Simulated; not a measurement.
# Polarisability and absorbance of two-dimensional ZrBr (model structure)

Aim: how much light one layer of ZrBr (model structure) absorbs, and at which energies. The cell was made here by substitution or stacking, whether or not such a phase is known.

Program: an electronic-structure code. Level of theory: DFT, PBE, plane-wave PAW, default files, scalar-relativistic, independent-particle optical response without local fields. Results are calculated unless marked as measured.

Report form: the programs' logs are mostly left out.

### 1. The structure

The cell holds 4 atoms: 2 Zr and 2 Br. Its edges and angles: a = 3.609 Å, b = 3.609 Å, c = 38.384 Å, α = 90.0°, β = 90.0°, γ = 60.0°. All Cl replaced by Br in a single layer of ZrCl. Vacuum lies along c. The height across the vacuum is the one that the program set for its solve, not the one typed.

### 2. Relaxation

Spectra hang on bond lengths, so the cell is first brought to its minimum.

This step: DFT, PBE, plane-wave PAW, default files, scalar-relativistic, relaxation.

The input, input.yaml:

```yaml
crystal:
  lattice:
    - [3.6094296, 0.0, 0.0]
    - [1.8047148, 3.12585773, 0.0]
    - [0.0, 0.0, 22.888944]
  atoms:
    - { symbol: Zr, position: [0.33333333, 0.33333333, 0.54816426] }
    - { symbol: Zr, position: [0.66666667, 0.66666667, 0.45183574] }
    - { symbol: Br, position: [0.0, 0.0, 0.34071272] }
    - { symbol: Br, position: [0.0, 0.0, 0.65928728] }
  periodic: [true, true, false]
kpoints:
  mp_grid: { grid: [9, 9, 1] }
scf:
  occupations: { method: fermi_dirac, width: 0.05 }
hamiltonian:
  xc: pbe
  pseudopotentials: { kind: paw }
output:
  forces: true
  stress: true
relax:
  f_tol: 0.02
  max_steps: 50
  cell: {}
```

Run with:

```
dft run input.yaml --threads 4 --pin off --max-ram 8192MiB --backend cpu --events-out ev --progress --plain --runs-dir out
```

The job ended after 19 s (4 threads of Intel Xeon Platinum 8559C (Emerald Rapids), shared host; peak memory 0.83 GiB; 66 s of CPU time).

With the open boundary the program solves in a cell lengthened to 38.4 Å along the normal; volumes below are of that cell.

Step by step:

```tsv
step	energy less that of the first step (eV)	largest force component (eV/Å)	volume (Å³)
1	0.0000	3.2860	433.07
2	-1.4241	1.5937	428.93
3	-1.9394	0.7121	422.71
4	-2.1624	0.6261	414.07
5	-2.1834	0.1474	416.34
6	-2.1854	0.0135	415.54
7	-2.1855	0.0013	415.24
8*	-2.1851	0.0013	415.24
```

Relaxation steps marked * repeat the geometry before them on a plane-wave basis chosen anew for their cell, so energy and pressure can jump there.

Forces are held to the 12 operations that the run works with; a distortion that breaks them can't arise in this run.

```tsv
cell as run	before	after	change
a (Å)	3.609	3.534	-2.1 %
b (Å)	3.609	3.534	-2.1 %
```

The atoms that moved most (Å, along periodic axes as changes of fractional coordinates times the final cell, across vacuum about the mean position):

```tsv
atom	dx	dy	dz	length
Br3	0.000	0.000	0.583	0.583
Br4	0.000	0.000	-0.583	0.583
Zr2	0.000	0.000	-0.070	0.070
Zr1	0.000	0.000	0.070	0.070
```

Final coordinates:

```xyz
4
Lattice="3.5343 0.0000 0.0000 1.7672 3.0608 0.0000 0.0000 0.0000 38.3837" Properties=species:S:1:pos:R:3
Zr    1.7672    1.0203   12.6164
Zr    3.5343    2.0406   10.2725
Br    0.0000    0.0000    8.3812
Br    0.0000    0.0000   14.5078
```

The relaxation ends with a largest force component of 0.0013 eV/Å.

### 3. Ground state and bands

The self-consistent density comes first; it also tells whether there is a gap, which decides the occupations and the need for a Drude term.

This step: DFT, PBE, plane-wave PAW, default files, scalar-relativistic, ground state.

The cell differs from the one that the last finished run ended in (c 38.384 → 21.130 Å).

The input, input.yaml:

```yaml
crystal:
  lattice:
    - [3.5343479109, 0.0, 0.0]
    - [1.7671739554, 3.0608350766, 0.0]
    - [0.0, 0.0, 21.13]
  atoms:
    - { symbol: Zr, position: [0.3333333333, 0.3333333333, 0.5554648282] }
    - { symbol: Zr, position: [0.6666666667, 0.6666666667, 0.4445351718] }
    - { symbol: Br, position: [0.0, 0.0, 0.3550269896] }
    - { symbol: Br, position: [0.0, 0.0, 0.6449730104] }
kpoints:
  mp_grid: { grid: [9, 9, 1] }
  band_path:
    path:
      - [0.0, 0.0, 0.0]
      - [0.0, -0.5, 0.0]
      - [0.33333333, -0.33333333, 0.0]
      - [0.0, 0.0, 0.0]
    npoints: 20
scf:
  occupations: { method: fermi_dirac, width: 0.05 }
  n_extra_bands: 8
hamiltonian:
  xc: pbe
  pseudopotentials: { kind: paw }
output:
  forces: true
  stress: true
  populations: true
  write_bands: true
  write_density: true
  write_potential: true
  elf: true
  volumetric_format: npy
```

The job ended after 2.5 s (4 threads; peak memory 0.63 GiB; 8.9 s of CPU time).

Numbers from this step:

```
free energy         : -13938.0958 eV
Fermi energy        : 2.526 eV
electrons           : 38
symmetry operations : 12
gap on the path     : 0 eV
```

There are states at the Fermi level within the smearing, so the occupations stay smeared and the carriers get a Drude term.

Electronic bands along the path, in eV, zero at the Fermi level; # counts the bands kept:

```tsv
point	#6	#7	#8	#9	#10	#11	#12	#13
Γ	-3.54	-2.45	-1.81	0.12	0.12	0.67	0.69	0.69
halfway	-3.92	-2.13	-1.66	-0.85	0.45	0.47	1.17	1.46
M	-4.26	-2.20	-1.24	-1.23	0.08	0.76	2.99	3.02
halfway	-4.95	-1.99	-1.24	-1.15	0.65	0.73	2.21	2.28
K	-5.12	-1.82	-1.14	-1.14	1.04	1.04	1.91	2.14
halfway	-4.28	-2.02	-1.57	-1.03	0.60	0.89	0.98	1.12
Γ	-3.54	-2.45	-1.81	0.12	0.12	0.67	0.69	0.69
```

Electrostatic potential energy in the ca plane at fractional y = 0.000, with atoms of Br within 0.2 Å of it. With pseudopotentials it is smooth inside the atoms' cores, unlike the true potential.

Values in eV, 5 rows by 16 columns, each cell a mean:
```
  6   6   6   6   6   5 -23 -48  -1   4   5   3 -16 -53  -2   6
  6   6   6   6   6   6   2  -2  -2  -2   2  -4   0  -2   5   6
  6   6   6   6   6   6   5   3  -4  -6  -1  -8   0   4   6   6
  6   6   6   6   6   6  -2 -11  -1   0   3  -1  -2 -12   4   6
  6   6   6   6   6   5 -30 -58  -1   5   6   3 -21 -62  -5   6
```
Atoms in or near the plane, at fractional coordinates: Br at (0.36, 0.00), Br at (0.64, 0.00).

Valence density in the ca plane at fractional y = 0.000, with atoms of Br within 0.2 Å of it. It is the smooth field of the valence electrons, not physical close to the nuclei.

Ten even steps from '0' (0.0 e/Å³) to '9' (1.1 e/Å³), each cell a mean:
```
00000000000000002695695210011100137957941000
00000000000000001379973111111111124899620000
00000000000000000123432111111111112343200000
00000000000000000001111133211223211111000000
00000000000000000000001234211234311000000000
00000000000000000012211122211122211221100000
00000000000000000246652111111111113576310000
00000000000000001599994211111111126999831000
00000000000000002783396210011000138724951000
```
Atoms in or near the plane, at fractional coordinates: Br at (0.36, 0.00), Br at (0.64, 0.00).

### 4. Spectrum

With the density converged, the vertical transitions are summed over the zone.

This step: DFT, PBE, plane-wave PAW, default files, scalar-relativistic, independent-particle optical response without local fields.

input.yaml, the sections that differ from step 3:

```yaml
kpoints:
  mp_grid: { grid: [11, 11, 1] }
scf:
  occupations: { method: fermi_dirac, width: 0.05 }
output:
  optics:
    e_range: [0, 15]
    de: 0.05
    sigma: 0.1
    drude_damping: 0.05
    nscf_kmesh: { grid: [21, 21, 1] }
    bands: { spectra_wanted_up_to: 15 }
# crystal, hamiltonian: as in step 3
```

Elapsed: 44 s, on 4 threads; peak memory 2.2 GiB; 2.8 min of CPU time.

This step gave:

* strongest absorbance peak: 2.709 eV
* peak absorbance: 26.14 %
* bands summed: 88
* spectra valid up to: 21.86 eV
* program's estimate of the k-sum error in Im epsilon: 0.05 %
* electrons in the f-sum: 33.11

The absorbance of the free sheet, E ∥ x or y has structure finer than the step of the table below, so its rows give means over 0.5 eV, whole bins alone (the curve runs from 0.3 to 15 eV). Peaks (eV: height): 2.70: 26.1, 4.40: 20.2, 5.15: 16.2, 6.00: 15.6, 8.90: 17.3, 10.30: 17.3, 11.55: 15.6.

The absorbance of the free sheet, E ∥ x or y by photon energy; means over each step:

photon energy (eV), absorbance of the free sheet, E ∥ x or y (%) and a bar from the least value:
```
      1.0        3.7 
      1.5        5.1 ###
      2.0        7.1 #######
      2.5       15.8 ###########################
      3.0       11.9 ##################
      3.5        6.3 ######
      4.0        7.9 #########
      4.5       17.3 ##############################
      5.0       14.3 #######################
      5.5       11.7 ##################
      6.0       13.2 #####################
      6.5       12.4 ###################
      7.0       11.0 ################
      7.5        9.2 ############
      8.0       11.0 ################
      8.5       11.4 #################
      9.0       15.5 ##########################
      9.5       14.5 ########################
     10.0       14.5 ########################
     10.5       16.4 ############################
     11.0       13.9 #######################
     11.5       14.4 ########################
     12.0       13.1 #####################
     12.5       12.3 ###################
     13.0       14.2 #######################
     13.5       12.6 ####################
     14.0        9.7 #############
     14.5        7.3 ########
```

The Im polarisability per area, E ∥ x or y has structure finer than the step of the table below, so its rows give means over 0.5 eV, whole bins alone (the curve runs from 0.3 to 15 eV). Peaks (eV: height): 2.70: 21.2, 4.40: 9.18.

Im polarisability per area, E ∥ x or y against photon energy; means over each step:

photon energy (eV), Im polarisability per area, E ∥ x or y (Å) and a bar:
```
      1.0        6.2 ##############
      1.5        5.6 #############
      2.0        6.0 ##############
      2.5       12.1 ##############################
      3.0        7.6 ##################
      3.5        3.0 ######
      4.0        3.4 #######
      4.5        7.4 #################
      5.0        5.3 ############
      5.5        3.8 ########
      6.0        4.0 ########
      6.5        3.4 #######
      7.0        2.8 #####
      7.5        2.1 ###
      8.0        2.4 ####
      8.5        2.4 ####
      9.0        3.2 ######
      9.5        2.8 #####
     10.0        2.7 #####
     10.5        3.0 ######
     11.0        2.3 ####
     11.5        2.3 ####
     12.0        2.0 ###
     12.5        1.8 ##
     13.0        2.0 ###
     13.5        1.7 ##
     14.0        1.2 #
     14.5        0.9
```

Re polarisability per area, E ∥ x or y against photon energy:

```tsv
photon energy (eV)	Re polarisability per area, E ∥ x or y (Å)
0.5	6.91
1.0	5.93
1.5	6.65
2.0	7.97
2.5	8.79
3.0	-5.07
3.5	0.804
4.0	2.95
4.5	0.637
5.0	0.679
5.5	-1.29
6.0	-0.304
6.5	-0.380
7.0	-1.16
7.5	0.190
8.0	-0.145
8.5	0.614
9.0	-0.544
9.5	-0.374
10.0	-0.610
10.5	-0.945
11.0	-1.48
11.5	-0.837
12.0	-1.05
12.5	-1.04
13.0	-1.02
13.5	-1.65
14.0	-1.64
14.5	-1.52
15.0	-1.24
```

### 5. Summary of results

```
gap on the path           : 0 eV
strongest absorbance peak : 2.71 eV
peak absorbance           : 26.1 %
```

**Reading.** At this level (PBE, independent particles) the ZrBr sheet is metallic or nearly so and absorbs 10.4 % of green light at normal incidence. In the base run the highest peak of the absorbance, the carriers’ rise at the lowest energies apart, is 26.1 % of normally incident light, at 2.71 eV (E ∥ x, up to 15 eV). The carriers' damping of 0.05 eV is typed, not computed; it shapes the response at the lowest energies. The run has no spin polarisation; magnetic order or correlation, untested here, could change the spectrum. In the base run the cell is 21.1 Å high, and the in-plane polarisability is (ε − 1) times that height over 4π; a run in another cell uses its own height. Bands touch or overlap by little at this level, so the carriers are few and their weight hangs on smearing, mesh and functional. The Fermi-Dirac width of 0.05 eV acts as an electron temperature of 580 K in the carriers' term.

[Logs are printed without paths, hosts, clocks, repeated set-up lines and the standing remarks that a program may print on its own settings, such as how far it seeks lower states.]

[Hosts, paths, dates, database ids (printed as entryN), source tags and the programs' standing remarks are cut or masked in the printed files.]
